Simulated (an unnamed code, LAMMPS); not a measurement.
## Glassy 44SiO2-56MgO (mol %) (83 atoms): from LDA to hybrid functionals

Wanted: a ladder of functionals for glassy 44SiO2-56MgO (mol %) (83 atoms) at one geometry.

Program: the unnamed code. Level of theory: Kohn-Sham DFT, PBE, PAW (set soft_2), plane waves. Results are calculated unless marked as measured.

Most raw output is cut from this account.

### 1. The starting structure

The cell holds 83 atoms: 15 Si, 19 Mg and 49 O. Its edges and angles: a = 10.102 Å, b = 10.102 Å, c = 10.102 Å, α = 90.0°, β = 90.0°, γ = 90.0°. 83 atoms (15 Si, 19 Mg, 49 O) placed at random at 2.56 g/cm³, melted at 4000 K for 10 ps at fixed volume with the Morse and Coulomb pair potential with partial charges (Pedone, Malavasi, Menziani, Cormack and Segre, J. Phys. Chem. B 110, 11780 (2006)). Quenched from 4000 K to 300 K at 30 K/ps and fixed volume, held 10 ps at zero pressure.

Limits known from the start: The quench rate of 30 K/ps is orders of magnitude faster than experiment, which tends to freeze in extra defects. The starting topology of bonds comes from the classical model, and needn't be the one that DFT or experiment would give. The Brillouin zone is sampled at Γ only, in a cell whose shortest periodic width is 10 Å.

### 2. Making the structure

A classical potential makes the cell, at a small fraction of what the same run would cost in DFT.

This step: classical MD, Morse and Coulomb pair potential with partial charges (Pedone, Malavasi, Menziani, Cormack and Segre, J. Phys. Chem. B 110, 11780 (2006)) (LAMMPS 22 Jul 2025 - Update 4).

Contents of in.lmp:

```
# melt-quench of Si15Mg19O49
units metal
atom_style charge
boundary p p p
region box block 0 10.2680 0 10.2680 0 10.2680
create_box 3 box
mass 1 28.0850   # Si
mass 2 24.3050   # Mg
mass 3 15.9990   # O
create_atoms 1 random 15 279241 NULL overlap 1.5 maxtry 2000
create_atoms 2 random 19 279248 NULL overlap 1.5 maxtry 2000
create_atoms 3 random 49 279255 NULL overlap 1.5 maxtry 2000
pair_style hybrid/overlay pedone 5.5 coul/long 8.0
pair_coeff * * coul/long
pair_coeff 1 3 pedone 0.340554 2.006700 2.100000 1   # Si-O
pair_coeff 2 3 pedone 0.038908 2.281000 2.586153 5   # Mg-O
pair_coeff 3 3 pedone 0.042395 1.379316 3.618701 22   # O-O
set type 1 charge 2.4
set type 2 charge 1.2
set type 3 charge -1.2
kspace_style pppm 1.0e-4
neigh_modify delay 0 every 1 check yes
thermo_style custom step time temp pe press density
thermo_modify norm yes
timestep 0.002
thermo 100
min_style cg
minimize 1e-4 1e-4 200 2000
reset_timestep 0
velocity all create 4000 279242 mom yes dist gaussian
fix lim all nve/limit 0.05
fix lan all langevin 4000 4000 0.2 279243 zero yes
thermo 500
run 1000 post no
# [... 7 lines left out ...]
fix md all nvt temp 4000 300 0.2
run 61667 post no
unfix md
thermo 1666
fix md all npt temp 300 300 0.2 iso 0 0 2
run 5000 post no
unfix md
write_dump all custom glass.dump id type xs ys zs modify sort id
```

Launch:

```
$ lmp -in in.lmp -log none -nocite
```

### 3. Plane-wave single point

The first run fixes the reference, at a cutoff of 420 eV.

Contents of input.yaml:

```yaml
crystal:
  lattice:
    - [10.10244, 0.0, 0.0]
    - [0.0, 10.10244, 0.0]
    - [0.0, 0.0, 10.10244]
  atoms:
    - { symbol: Si, position: [0.92139, 0.44633, 0.14824] }
    - { symbol: Si, position: [0.45311, 0.22122, 0.8992] }
    - { symbol: Si, position: [0.98222, 0.03078, 0.67806] }
    - { symbol: Si, position: [0.63689, 0.81238, 0.10604] }
    - { symbol: Si, position: [0.22928, 0.91396, 0.25867] }
    - { symbol: Si, position: [0.06186, 0.7666, 0.50785] }
    - { symbol: Si, position: [0.00426, 0.33468, 0.86792] }
    - { symbol: Si, position: [0.6763, 0.84172, 0.67666] }
[... 71 atom lines left out ...]
    - { symbol: O, position: [0.37402, 0.3512, 0.95436] }
    - { symbol: O, position: [0.82872, 0.11792, 0.06988] }
    - { symbol: O, position: [0.77456, 0.42564, 0.127] }
    - { symbol: O, position: [0.90248, 0.39149, 0.49001] }
kpoints:
  mp_grid: { grid: [1, 1, 1] }
hamiltonian:
  xc: pbe
scf:
  occupations: { method: fermi_dirac, width: 0.025 }
output:
  forces: true
  stress: true
  populations: true
  dos:
    method: { smearing: { sigma: 0.08 } }
    de: 0.1
    projected: { site_lists: { Mg: [Mg], O: [O], Si: [Si] } }
  eigenvalues: true
  write_density: true
  write_potential: true
  volumetric_format: npy
```

Launch:

```
$ dft run input.yaml --threads 4 --pin off --max-ram 8192MiB --backend cpu --events-out ev --progress --plain --runs-dir out
```

Run time: 14 s. Hardware: 4 threads of Intel Xeon Platinum 8488C (Sapphire Rapids), shared host; peak memory 1.5 GiB; 31 s of CPU time.

The run gave:

| Property | Result |
| --- | --- |
| free energy | -73987.4537 eV |
| free energy per atom | -891.4151 eV/atom |
| SCF cycles | 9 |
| pressure | 4.585 GPa |
| r.m.s. force component | 1.564 eV/Å |
| longest force | 6.231 eV/Å |
| Fermi energy | 6.312 eV |
| gap (highest filled to lowest empty level) | 3.114 eV |
| spilling of the projection | 0.01026 |

The r.m.s. force component of 1.6 eV/Å and the pressure of 4.6 GPa set the scale for the differences below.

### 4. Functional HSE06

HSE06 mixes in a quarter of exact exchange at short range, which counters self-interaction, at a higher cost.

This step: Kohn-Sham DFT, HSE06, PAW (set soft_2), plane waves (unnamed code).

input.yaml: that of step 3 with these lines changed.

```diff
@@ -10,3 +10,3 @@
 hamiltonian:
-  xc: pbe
+  xc: hse06
 scf:
@@ -22,4 +22 @@
   eigenvalues: true
-  write_density: true
-  write_potential: true
-  volumetric_format: npy
```

Run time: 2 min. Hardware: 4 threads; peak memory 3.1 GiB; 7.5 min of CPU time.

The program notes that the exchange threshold is loose for the stress and the SCF threshold is loose for the stress.

Forces differ from the reference by 178 meV/Å r.m.s., 11 % of their size; the pressure by -4.6 GPa and the gap by +1.7 eV. It took 2 min and 16 cycles; the reference's time can't be set against it, since the two runs asked for unlike analyses.

The run gave:

```yaml
free_energy: -73995.5677 eV
free_energy_per_atom: -891.5129 eV/atom
scf_cycles: 16
pressure: -0.03633 GPa
r_m_s_force_component: 1.478 eV/Å
longest_force: 6.216 eV/Å
fermi_energy: 5.898 eV
spacing_of_highest_filled_and_lowest_empty_level: 4.765 eV
spilling_of_the_projection: 0.01027
```

Length of the force by element and coordination:

```
element  coordination  atoms  mean length of the force (eV/Å)  spread  least   most
     Mg           all     19                            0.981   0.434  0.315   1.91
     Mg             3      1                            0.690       0  0.690  0.690
     Mg             4     14                             1.14   0.397  0.543   1.91
     Mg             5      4                            0.505    0.11  0.315  0.583
      O           all     49                             2.17    1.21  0.305   5.84
      O             2     12                             1.98   0.919  0.326   3.79
      O             3     33                             2.21    1.31  0.305   5.84
      O             4      4                             2.39    1.09   1.35   3.92
     Si           all     15                             3.54    1.46   1.38   6.22
```

Löwdin charges by element and coordination (they lack the spilled electrons, 0.067 e an atom on average):

```
element  coordination  atoms  mean charge (e)  spread  least    most
     Mg           all     19             1.64  0.0163   1.61    1.67
     Mg             3      1             1.65       0   1.65    1.65
     Mg             4     14             1.65  0.0117   1.63    1.67
     Mg             5      4             1.62  0.0124   1.61    1.64
      O           all     49            -1.04   0.107  -1.42  -0.834
      O             2     12           -0.930  0.0895  -1.08  -0.834
      O             3     33            -1.07  0.0625  -1.13  -0.893
      O             4      4            -1.18   0.138  -1.42   -1.09
     Si           all     15             1.71  0.0348   1.65    1.77
```

Density of states as counts of states in windows of 1 eV (from the Fermi level), total and the larger projections:

```
from (eV)  to (eV)  total   O p  Si p
      -18      -13    0.0   0.0   0.0
      -13      -12    0.8   0.6   0.1
      -12      -11    8.0   5.5   0.6
      -11      -10    7.1   5.1   0.6
      -10       -9    8.1   5.9   0.7
       -9       -8   19.9  15.4   1.8
       -8       -7   41.0  33.3   4.0
       -7       -6   44.9  39.0   2.7
       -6       -5   47.4  44.0   1.2
       -5       -4   58.3  55.6   0.8
       -4       -3   46.8  45.3   0.4
       -3       -2   11.5  11.2   0.1
       -2        2    0.0   0.0   0.0
        2        3    2.0   0.0   0.0
        3        4    0.1   0.0   0.0
        4        5   11.9   1.2   0.8
```

The curve was stored every 0.10 eV, coarse against its broadening of 0.08 eV, so these counts are rough.

Between -26 and -18 eV lie 98 more states.

The stored curve holds about 392 of the 544 electrons; the rest, give or take the few that broadening carries across the Fermi level, lie in deeper levels below its range.

The levels nearest the highest filled one (over half full), pooled over k-points and spins:

```
level less the highest filled one (eV)  occupation
                                -0.594           2
                                -0.556           2
                                -0.531           2
                                -0.467           2
                                -0.160           2
                                     0           2
                                  4.76           0
                                  6.48           0
                                  6.58           0
                                  6.77           0
                                  6.94           0
                                  7.09           0
```

### 5. Functional r2SCAN (500 eV)

The meta-GGA r2SCAN uses the kinetic energy density as well as the density and its gradient. Besides, the cutoff goes from 420 to 500 eV.

This step: Kohn-Sham DFT, r2SCAN, PAW (set soft_2), plane waves (unnamed code).

input.yaml: that of step 4 with these lines changed.

```diff
@@ -10,3 +10,3 @@
 hamiltonian:
-  xc: hse06
+  xc: r2scan
 scf:
```

Run time: 22 s. Hardware: 4 threads; peak memory 2.8 GiB.

Forces differ from the reference by 146 meV/Å r.m.s., 9.3 % of their size; the pressure by -4.6 GPa and the gap by +0.59 eV. It took 22 s and 9 cycles; the reference's time can't be set against it, since the two runs asked for unlike analyses.

### 6. Functional LDA

LDA has no gradient correction and tends to overbind.

This step: Kohn-Sham DFT, LDA, PAW (set soft_2), plane waves (unnamed code).

input.yaml: that of step 5 with these lines changed.

```diff
@@ -10,3 +10,3 @@
 hamiltonian:
-  xc: r2scan
+  xc: lda
 scf:
```

Run time: 7.9 s. Hardware: 4 threads; peak memory 1.4 GiB; 28 s of CPU time.

Forces differ from the reference by 169 meV/Å r.m.s., 11 % of their size; the pressure by -7.3 GPa and the gap by -0.16 eV.

### 7. Functional PBE0

PBE0 mixes in a quarter of exact exchange at all ranges.

This step: Kohn-Sham DFT, PBE0, PAW (set soft_2), plane waves (unnamed code).

input.yaml: that of step 6 with these lines changed.

```diff
@@ -10,3 +10,3 @@
 hamiltonian:
-  xc: lda
+  xc: pbe0
 scf:
```

The job ended after 2.3 min (4 threads; peak memory 3.1 GiB; 8.5 min of CPU time).

Forces differ from the reference by 182 meV/Å r.m.s., 12 % of their size; the pressure by -4.7 GPa and the gap by +2.4 eV. It took 2.3 min and 18 cycles; the reference's time can't be set against it, since the two runs asked for unlike analyses.

### 8. Functional PBEsol

PBEsol restores the gradient expansion of exchange for slowly varying densities and usually gives shorter bonds in solids than PBE.

This step: Kohn-Sham DFT, PBEsol, PAW (set soft_2), plane waves (unnamed code).

input.yaml: that of step 7 with these lines changed.

```diff
@@ -10,3 +10,3 @@
 hamiltonian:
-  xc: pbe0
+  xc: pbesol
 scf:
```

Wall time 8.3 s (4 threads); peak memory 1.5 GiB; 30 s of CPU time.

Forces differ from the reference by 56 meV/Å r.m.s., 3.6 % of their size; the pressure by -2.9 GPa and the gap by -0.095 eV.

### 9. Functional B3LYP

B3LYP mixes in a fifth of exact exchange at all ranges, with LYP correlation.

This step: Kohn-Sham DFT, B3LYP, PAW (set soft_2), plane waves (unnamed code).

input.yaml: that of step 8 with these lines changed.

```diff
@@ -10,3 +10,3 @@
 hamiltonian:
-  xc: pbesol
+  xc: b3lyp
 scf:
```

Run time: 2 min. Hardware: 4 threads; peak memory 3.1 GiB; 7.3 min of CPU time.

Forces differ from the reference by 166 meV/Å r.m.s., 11 % of their size; the pressure by -3.1 GPa and the gap by +2.0 eV. It took 2 min and 17 cycles; the reference's time can't be set against it, since the two runs asked for unlike analyses.

### 10. Another try, on a changed input

A doubtful change is made on purpose, to see how the program answers.

This step: Kohn-Sham DFT, PBE, PAW (set soft_2), plane waves (unnamed code).

Contents of input.yaml:

```yaml
crystal:
  lattice:
    - [10.10244, 0.0, 0.0]
    - [0.0, 10.10244, 0.0]
    - [0.0, 0.0, 10.10244]
  atoms:
    [... the 83 atom lines of step 3 ...]
kpoints:
  mp_grid: { grid: [1, 1, 1], kspacing: 0.3 }
hamiltonian:
  xc: pbe
scf:
  occupations: { method: fermi_dirac, width: 0.025 }
  max_iter: 50
output:
  forces: true
```

Run time: 0.04 s. Hardware: 4 threads; peak memory 0.12 GiB.

The run ended with an error.

The program's message: “Error: invalid value for `kpoints.mp_grid.kspacing`: mutually exclusive with `grid` — set one or the other”

The fault in the input: both a k-mesh and a spacing (kpoints.mp_grid.kspacing = 0.3). The fix is to take out kpoints.mp_grid.kspacing.

### 11. Cost against change

Differences are against the plane-wave reference (Kohn-Sham DFT, PBE, PAW (set soft_2), plane waves), whose r.m.s. force component is 1.56 eV/Å. Times are for 4 threads of Intel Xeon Platinum 8488C (Sapphire Rapids), shared host. The reference's time includes grids, which some other runs skip.

```
                       run  Δ force, r.m.s. (meV/Å)  share of r.m.s. force (%)  Δ pressure (GPa)  Δ gap (eV)  cycles     time  host memory (GiB)
                 reference                        -                          -                 -           -       9     14 s                1.5
          functional HSE06                      178                       11.4             -4.62        1.65      16    2 min                3.1
functional r2SCAN (500 eV)                      146                       9.34             -4.58       0.589       9     22 s                2.8
            functional LDA                      169                       10.8             -7.33      -0.157      10    7.9 s                1.4
           functional PBE0                      182                       11.7             -4.69        2.41      18  2.3 min                3.1
         functional PBEsol                     55.9                       3.57             -2.90     -0.0947      10    8.3 s                1.5
          functional B3LYP                      166                       10.6             -3.07        2.03      17    2 min                3.1
```

[end of part 1 of 2]

[Logs are printed without paths, hosts, clocks, repeated set-up lines and the standing remarks that a program may print on its own settings, such as how far it seeks lower states.]

[Hosts, paths, dates, database ids (printed as entryN), source tags and the programs' standing remarks are cut or masked in the printed files.]
